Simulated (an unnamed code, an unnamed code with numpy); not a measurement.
# GaAs: band edges, effective masses and transport, part 2 of 3

How do electrons and holes move in GaAs? Find the band edges, their curvature and the transport coefficients against doping.

unnamed code; DFT LDA, scalar-relativistic, plane waves, PAW.

So far, gap on the ground-state mesh (eV): step 2 (a first look on a coarse mesh) 0.280; step 3 (relaxation) 0.489; step 4 (tight relaxation) 0.487. The relaxed cell has a = 5.603 Å (conventional setting).

**5. Bands over the whole zone**

Transport needs the bands over the whole zone. They are solved at fixed density on 16×16×16 points, with empty bands.

input.yaml reads:

```yaml
crystal:
  lattice:
    - [0.0, 2.8015756274, 2.8015756274]
    - [2.8015756274, 0.0, 2.8015756274]
    - [2.8015756274, 2.8015756274, 0.0]
  atoms:
    - { symbol: Ga, position: [0.0, 0.0, 0.0] }
    - { symbol: As, position: [0.75, 0.75, 0.75] }
kpoints:
  mp_grid: { grid: [12, 12, 12] }
  band_path:
    path:
      - [[0.0, 0.0, 0.0], [0.5, 0.0, 0.5], [0.5, 0.25, 0.75], [0.375, 0.375, 0.75], [0.0, 0.0, 0.0], [0.5, 0.5, 0.5], [0.625, 0.25, 0.625], [0.5, 0.25, 0.75], [0.5, 0.5, 0.5], [0.375, 0.375, 0.75]]
      - [[0.625, 0.25, 0.625], [0.5, 0.0, 0.5]]
    npoints: 8
hamiltonian:
  xc: lda
scf:
  occupations: { method: gaussian, width: 0.01 }
  n_extra_bands: 8
output:
  eigenvalues: true
  boltztrap: { nscf_kmesh: [16, 16, 16] }
checkpoint:
  read: start.run
  write: ck
  compress: false
  write_wavefunctions: false
  write_every: 100000
```

Run with:

```
$ dft run input.yaml --threads 16 --pin off --max-ram 61440MiB --backend cuda --events-out ev --progress --plain --runs-dir out
```

Numbers of over 12 decimals in the logs are rounded to 6 here.

The log of the run:

```text
[...]
GPU FFT provider: cuFFT
GPU libraries: cuBLAS 13.8.1, cuFFT 12.4.0, cuSOLVER 12.3.2
[...]
Crystal: 2 atoms, lattice volume = 43.978 Å³
Basis set: ecut = 420 eV, 869 PW (Γ)
Bands: 22, of which v1, the nominal top of the filled ones, is band 14 counted from 1 (13 counted from 0)
Symmetry: 24 space group operations
[...]
k-points: 72 of 1728 (time reversal used)
[...]
GPU buffer pool allocated for 19683 grid points (all kernels)
[...]
SCF iter   3: F=-8481.297562 eV  HF=-8481.297562 eV  |F-HF|=7.46e-11  |Δ(HF+E_count)|=  1.56e-10  Δρ=5.02e-7  dr2=6.23e-11  ethr=1.00e-12  ⟨swp⟩=1.0  Hψ=4455  notcnv=0
SCF 1 converged in 3 iterations: F = -8481.297562 eV  dr2 = 6.23e-11
[...]
NSCF: frozen V_eff on 82 k-points, pencils in batches of 32, up to order 100
[...]
SCF converged after 3 iterations
Free energy (F): -8481.297562 eV
[...]
Internal energy: -8481.297562 eV  (E = F + TS)
E sigma→0 (E₀):  -8481.297562 eV
Fermi energy:    8.483360 eV
[...]
--- Band table (eV; the first three rows and the last of 72) ---
  k-point 0: bands = [... 10 lower, -4.7391, 8.2397, 8.2397, 8.2397, 8.7268, 11.9351, 11.9351, 11.9351, ... 4 higher]
  k-point 1: bands = [... 10 lower, -4.6541, 6.9865, 8.1203, 8.1203, 9.5858, 12.0890, 12.1103, 12.1103, ... 4 higher]
  k-point 2: bands = [... 10 lower, -4.4066, 5.4511, 7.8415, 7.8415, 9.8356, 12.4995, 12.4995, 12.9000, ... 4 higher]
  k-point 71: bands = [... 10 lower, -2.0646, 1.4382, 4.5566, 4.7474, 12.8932, 12.9016, 13.6284, 14.2086, ... 4 higher]
```

It took 2.5 s on 1 × NVIDIA GB200 with 16 threads of Arm Neoverse V2, shared host; peak memory 1 GiB.

The electronic bands at the labelled points (eV, zero at the Fermi level of the run; v1 is the highest filled band, c1 the lowest empty one):

```tsv
point	v3	v2	v1	c1	c2	c3	c4
Γ	-0.24	-0.24	-0.24	0.24	3.45	3.45	3.45
halfway	-4.42	-2.00	-2.00	1.63	2.97	6.40	6.40
X	-7.24	-3.02	-3.02	1.06	1.30	10.02	10.02
halfway	-7.15	-3.51	-3.42	2.20	2.45	7.93	8.14
W	-7.04	-3.93	-3.74	4.41	4.42	5.14	5.72
halfway	-7.04	-4.16	-3.14	2.62	4.44	6.39	6.79
K	-7.05	-4.27	-2.59	1.60	4.36	7.73	7.88
halfway	-4.92	-2.80	-0.95	2.43	4.47	4.55	5.35
Γ	-0.24	-0.24	-0.24	0.24	3.45	3.45	3.45
halfway	-4.50	-0.95	-0.95	1.15	4.34	4.34	5.70
L	-7.08	-1.43	-1.43	0.68	4.36	4.36	7.36
halfway	-6.93	-3.38	-1.93	2.08	4.40	5.62	7.33
U	-7.05	-4.27	-2.59	1.60	4.36	7.73	7.88
halfway	-7.04	-4.16	-3.14	2.62	4.44	6.39	6.79
W	-7.04	-3.93	-3.74	4.41	4.42	5.14	5.72
halfway	-6.91	-3.60	-2.26	2.76	3.84	6.13	7.46
L	-7.08	-1.43	-1.43	0.68	4.36	4.36	7.36
halfway	-6.93	-3.38	-1.93	2.08	4.40	5.62	7.33
K	-7.05	-4.27	-2.59	1.60	4.36	7.73	7.88
jump to U	-7.05	-4.27	-2.59	1.60	4.36	7.73	7.88
halfway	-7.19	-3.58	-2.91	1.27	2.23	9.02	9.25
X	-7.24	-3.02	-3.02	1.06	1.30	10.02	10.02
```

The electronic bands as a text plot (rows in eV, shown from -7.2 to 3.5 only):

```
    3.2 |++                      ++                 +         +
    2.8 |  +++      +  +                             +
    2.3 |  +  +            +++++                +     +        +
    1.9 |   +  +   +    + +     +           +++           ++++
    1.4 |    ++ +++      +          ++     +   +              +++
    1.0 | +    ++++              + +  +++ +            + +      +
    0.6 |                                +              +
    0.1 |+                        +
   -0.3 |**                     *****
   -0.8 |  *                 ***     **
   -1.2 | *                 *   ** *   ***              *
   -1.7 |   *              *              **           * **
   -2.1 |  * *            *   **    *      ***       **    **
   -2.6 |     **        **      *             **    *        **
   -3.0 |       ***    *     *                  *     *   *    **
   -3.5 |   *      ** *     *        *      *    * * *     *   *
   -3.9 |           ***    *  **             *   ****         *
   -4.3 |    *         ****           *       ***           **
   -4.8 |                    *
   -5.2 |     *
   -5.7 |                   *          *
   -6.1 |      *                        *
   -6.6 |                  *
   -7.0 |       ***********              ************************
         Γ       X    W  K        Γ      L     U  W     L   K|U X
```

The path shows a direct gap of 0.49 eV (valence top at Γ, conduction bottom at Γ).

**6. Locating the extrema**

An extremum need not lie on a mesh point. Small steps around each candidate give slope and curvature, and a Newton step moves towards the true extremum.

input.yaml, the sections that differ from step 5:

```yaml
kpoints:
  mp_grid: { grid: [12, 12, 12] }
output:
  eigenvalues: true
  eigenstates:
    kpoints:
      - [0.0, 0.4375, 0.4375]
      - [0.0, 0.464563294, 0.464563294]
      - [0.027063294, 0.4375, 0.464563294]
      - [0.027063294, 0.464563294, 0.4375]
      - [0.019136639, 0.456636639, 0.475773277]
      - [-0.019136639, 0.456636639, 0.4375]
      - [0.019136639, 0.475773277, 0.456636639]
      - [-0.019136639, 0.4375, 0.456636639]
      - [0.038273277, 0.456636639, 0.456636639]
      - [0.0, 0.418363361, 0.456636639]
      - [0.0, 0.410436706, 0.410436706]
      - [-0.027063294, 0.4375, 0.410436706]
      - [-0.027063294, 0.410436706, 0.4375]
      - [-0.019136639, 0.418363361, 0.399226723]
      - [0.019136639, 0.418363361, 0.4375]
      - [-0.019136639, 0.399226723, 0.418363361]
      - [0.019136639, 0.4375, 0.418363361]
      - [-0.038273277, 0.418363361, 0.418363361]
      - [0.0, 0.456636639, 0.418363361]
# crystal, hamiltonian, scf, checkpoint: as in step 5
```

The log of the run:

```text
[...]
GPU FFT provider: cuFFT
GPU libraries: cuBLAS 13.8.1, cuFFT 12.4.0, cuSOLVER 12.3.2
[...]
Crystal: 2 atoms, lattice volume = 43.978 Å³
Basis set: ecut = 420 eV, 869 PW (Γ)
Bands: 22, of which v1, the nominal top of the filled ones, is band 14 counted from 1 (13 counted from 0)
Symmetry: 24 space group operations
[...]
k-points: 72 of 1728 (time reversal used)
[...]
GPU buffer pool allocated for 19683 grid points (all kernels)
[...]
SCF iter   3: F=-8481.297562 eV  HF=-8481.297562 eV  |F-HF|=7.46e-11  |Δ(HF+E_count)|=  1.56e-10  Δρ=5.02e-7  dr2=6.23e-11  ethr=1.00e-12  ⟨swp⟩=1.0  Hψ=4455  notcnv=0
SCF 1 converged in 3 iterations: F = -8481.297562 eV  dr2 = 6.23e-11
[...]
SCF converged after 3 iterations
Free energy (F): -8481.297562 eV
[...]
Internal energy: -8481.297562 eV  (E = F + TS)
E sigma→0 (E₀):  -8481.297562 eV
Fermi energy:    8.483360 eV
[...]
--- Band table (eV; the first three rows and the last of 72) ---
  k-point 0: bands = [... 10 lower, -4.7391, 8.2397, 8.2397, 8.2397, 8.7268, 11.9351, 11.9351, 11.9351, ... 4 higher]
  k-point 1: bands = [... 10 lower, -4.6541, 6.9865, 8.1203, 8.1203, 9.5858, 12.0890, 12.1103, 12.1103, ... 4 higher]
  k-point 2: bands = [... 10 lower, -4.4066, 5.4511, 7.8415, 7.8415, 9.8356, 12.4995, 12.4995, 12.9000, ... 4 higher]
  k-point 71: bands = [... 10 lower, -2.0646, 1.4382, 4.5566, 4.7474, 12.8932, 12.9016, 13.6284, 14.2086, ... 4 higher]
```

It took 2.2 s on 1 × NVIDIA GB200 with 16 threads; peak memory 1.1 GiB; 2.5 s of CPU time.

**7. Search between mesh points**

input.yaml, the sections that differ from step 6:

```yaml
output:
  eigenvalues: true
  eigenstates:
    kpoints:
      - [0.0, 0.433232974, 0.433232974]
      - [0.0, 0.442254072, 0.442254072]
      - [0.009021098, 0.433232974, 0.442254072]
      - [0.009021098, 0.442254072, 0.433232974]
      - [0.00637888, 0.439611854, 0.445990733]
      - [-0.00637888, 0.439611854, 0.433232974]
      - [0.00637888, 0.445990733, 0.439611854]
      - [-0.00637888, 0.433232974, 0.439611854]
      - [0.012757759, 0.439611854, 0.439611854]
      - [0.0, 0.426854095, 0.439611854]
      - [0.0, 0.424211876, 0.424211876]
      - [-0.009021098, 0.433232974, 0.424211876]
      - [-0.009021098, 0.424211876, 0.433232974]
      - [-0.00637888, 0.426854095, 0.420475215]
      - [0.00637888, 0.426854095, 0.433232974]
      - [-0.00637888, 0.420475215, 0.426854095]
      - [0.00637888, 0.433232974, 0.426854095]
      - [-0.012757759, 0.426854095, 0.426854095]
      - [0.0, 0.439611854, 0.426854095]
# crystal, kpoints, hamiltonian, scf, checkpoint: as in step 6
```

The log of the run:

```text
[...]
GPU FFT provider: cuFFT
GPU libraries: cuBLAS 13.8.1, cuFFT 12.4.0, cuSOLVER 12.3.2
[...]
Crystal: 2 atoms, lattice volume = 43.978 Å³
Basis set: ecut = 420 eV, 869 PW (Γ)
Bands: 22, of which v1, the nominal top of the filled ones, is band 14 counted from 1 (13 counted from 0)
Symmetry: 24 space group operations
[...]
k-points: 72 of 1728 (time reversal used)
[...]
--- Band table (eV; the first three rows and the last of 72) ---
  k-point 0: bands = [... 10 lower, -4.7391, 8.2397, 8.2397, 8.2397, 8.7268, 11.9351, 11.9351, 11.9351, ... 4 higher]
  k-point 1: bands = [... 10 lower, -4.6541, 6.9865, 8.1203, 8.1203, 9.5858, 12.0890, 12.1103, 12.1103, ... 4 higher]
  k-point 2: bands = [... 10 lower, -4.4066, 5.4511, 7.8415, 7.8415, 9.8356, 12.4995, 12.4995, 12.9000, ... 4 higher]
  k-point 71: bands = [... 10 lower, -2.0646, 1.4382, 4.5566, 4.7474, 12.8932, 12.9016, 13.6284, 14.2086, ... 4 higher]
[key lines of the parts left out:]
SCF converged after 3 iterations
Free energy (F): -8481.297562 eV
Fermi energy:    8.483360 eV
```

Wall time 2.3 s (1 × NVIDIA GB200 with 16 threads); peak memory 1 GiB.

**8. Effective masses**

Central differences along 13 directions give the curvature at each extremum. Two step lengths are used, which the caption names.

input.yaml, the sections that differ from step 7:

```yaml
output:
  eigenvalues: true
  eigenstates:
    kpoints:
      - [0.0, 0.0, 0.0]
      - [0.0, 0.003567077, 0.003567077]
      - [0.003567077, 0.0, 0.003567077]
      - [0.003567077, 0.003567077, 0.0]
      - [0.002522304, 0.002522304, 0.005044608]
      - [-0.002522304, 0.002522304, 0.0]
      - [0.002522304, 0.005044608, 0.002522304]
      - [-0.002522304, 0.0, 0.002522304]
      [... 204 more points cut here ...]
# crystal, kpoints, hamiltonian, scf, checkpoint: as in step 7
```

The log of the run:

```text
[...]
GPU FFT provider: cuFFT
GPU libraries: cuBLAS 13.8.1, cuFFT 12.4.0, cuSOLVER 12.3.2
[...]
Crystal: 2 atoms, lattice volume = 43.978 Å³
Basis set: ecut = 420 eV, 869 PW (Γ)
Bands: 22, of which v1, the nominal top of the filled ones, is band 14 counted from 1 (13 counted from 0)
Symmetry: 24 space group operations
[...]
k-points: 72 of 1728 (time reversal used)
[...]
GPU buffer pool allocated for 19683 grid points (all kernels)
[...]
SCF iter   3: F=-8481.297562 eV  HF=-8481.297562 eV  |F-HF|=7.46e-11  |Δ(HF+E_count)|=  1.56e-10  Δρ=5.02e-7  dr2=6.23e-11  ethr=1.00e-12  ⟨swp⟩=1.0  Hψ=4455  notcnv=0
SCF 1 converged in 3 iterations: F = -8481.297562 eV  dr2 = 6.23e-11
[...]
SCF converged after 3 iterations
Free energy (F): -8481.297562 eV
[...]
Internal energy: -8481.297562 eV  (E = F + TS)
E sigma→0 (E₀):  -8481.297562 eV
Fermi energy:    8.483360 eV
[...]
--- Band table (eV; the first three rows and the last of 72) ---
  k-point 0: bands = [... 10 lower, -4.7391, 8.2397, 8.2397, 8.2397, 8.7268, 11.9351, 11.9351, 11.9351, ... 4 higher]
  k-point 1: bands = [... 10 lower, -4.6541, 6.9865, 8.1203, 8.1203, 9.5858, 12.0890, 12.1103, 12.1103, ... 4 higher]
  k-point 2: bands = [... 10 lower, -4.4066, 5.4511, 7.8415, 7.8415, 9.8356, 12.4995, 12.4995, 12.9000, ... 4 higher]
  k-point 71: bands = [... 10 lower, -2.0646, 1.4382, 4.5566, 4.7474, 12.8932, 12.9016, 13.6284, 14.2086, ... 4 higher]
```

The job ended after 1.6 s (1 × NVIDIA GB200 with 16 threads; peak memory 1 GiB; 2.9 s of CPU time).

Numbers from this step:

```
gap                             : 0.4872 eV
least direct gap at the extrema : 0.4872 eV
```

Principal masses from central differences at 0.008 and 0.03 1/Å; none where several bands meet, where no mass tensor could be fitted or where the gap at the point is too small for a parabola. Band extrema:

```tsv
band	point	k1	k2	k3	valleys in the zone	degeneracy	E - E_VBM (eV)	direct gap there (eV)	m1 (m_e)	m2 (m_e)	m3 (m_e)	DOS mass of one valley (m_e)	conductivity mass (m_e)	non-parabolicity (1/eV)
conduction	(0,0,0)	0	0	0	1	1	0.4872	0.4872	0.0282	0.0282	0.0282	0.0282	0.0282	2
conduction	(0,0,-0.5)	0	0	-0.5	4	1	0.9237	2.109	0.0985	0.0985	1.73	0.256	0.144	0.46
conduction	(0,0.43,0.43)	0	0.4313	0.4313	6	1	1.266	3.964	0.213	0.213	1.18	0.376	0.292	-
valence	(0,0,0)	0	0	0	1	3	0	0.4872	-	-	-	-	-	-
```

Cartesian directions of the cell. Directional masses, by row:

```tsv
band	point	branch from the edge	offset from the edge (eV)	m along 100 (m_e)	m along 010 (m_e)	m along 001 (m_e)	m along 110 (m_e)	m along 101 (m_e)	m along 011 (m_e)	m along 111 (m_e)
conduction	(0,0,0)	1	0	0.0282	0.0282	0.0282	0.0282	0.0282	0.0282	0.0283
conduction	(0,0,-0.5)	1	0	0.144	0.144	0.144	0.265	0.0985	0.0985	0.11
conduction	(0,0.43,0.43)	1	0	1.17	0.213	0.213	0.36	0.36	0.213	0.293
valence	(0,0,0)	1	0	0.331	0.331	0.331	2.4	2.4	2.4	0.781
valence	(0,0,0)	2	0	0.331	0.331	0.331	0.331	0.331	0.331	0.781
valence	(0,0,0)	3	0	0.0281	0.0281	0.0281	0.0262	0.0262	0.0262	0.0257
```

The refined gap is 0.487 eV, within a few meV of the value on the ground-state mesh. The valence top is threefold here, which spin–orbit coupling would split.

**9. Boltzmann transport at constant relaxation time**

Boltzmann transport with one relaxation time: doping only moves the chemical potential, and τ drops out of the Seebeck and Hall coefficients.

This step: DFT LDA, scalar-relativistic, plane waves, PAW (unnamed code with numpy post-processing).

This step gave:

```yaml
hole_density_of_states_mass_at_300_k: 1.05 m_e, all valleys
electron_density_of_states_mass_at_300_k: 0.0502 m_e, all valleys; rough where light
gap_used: 0.4872 eV
```

(Part 2 of 3 ends here.)

[Launcher and loader lines and one remark on files are left out of these logs.]

[Logs are printed without paths, hosts, clocks, repeated set-up lines and the standing remarks that a program may print on its own settings, such as how far it seeks lower states.]

[Hosts, paths, dates, database ids (printed as entryN), source tags and the programs' standing remarks are cut or masked in the printed files.]
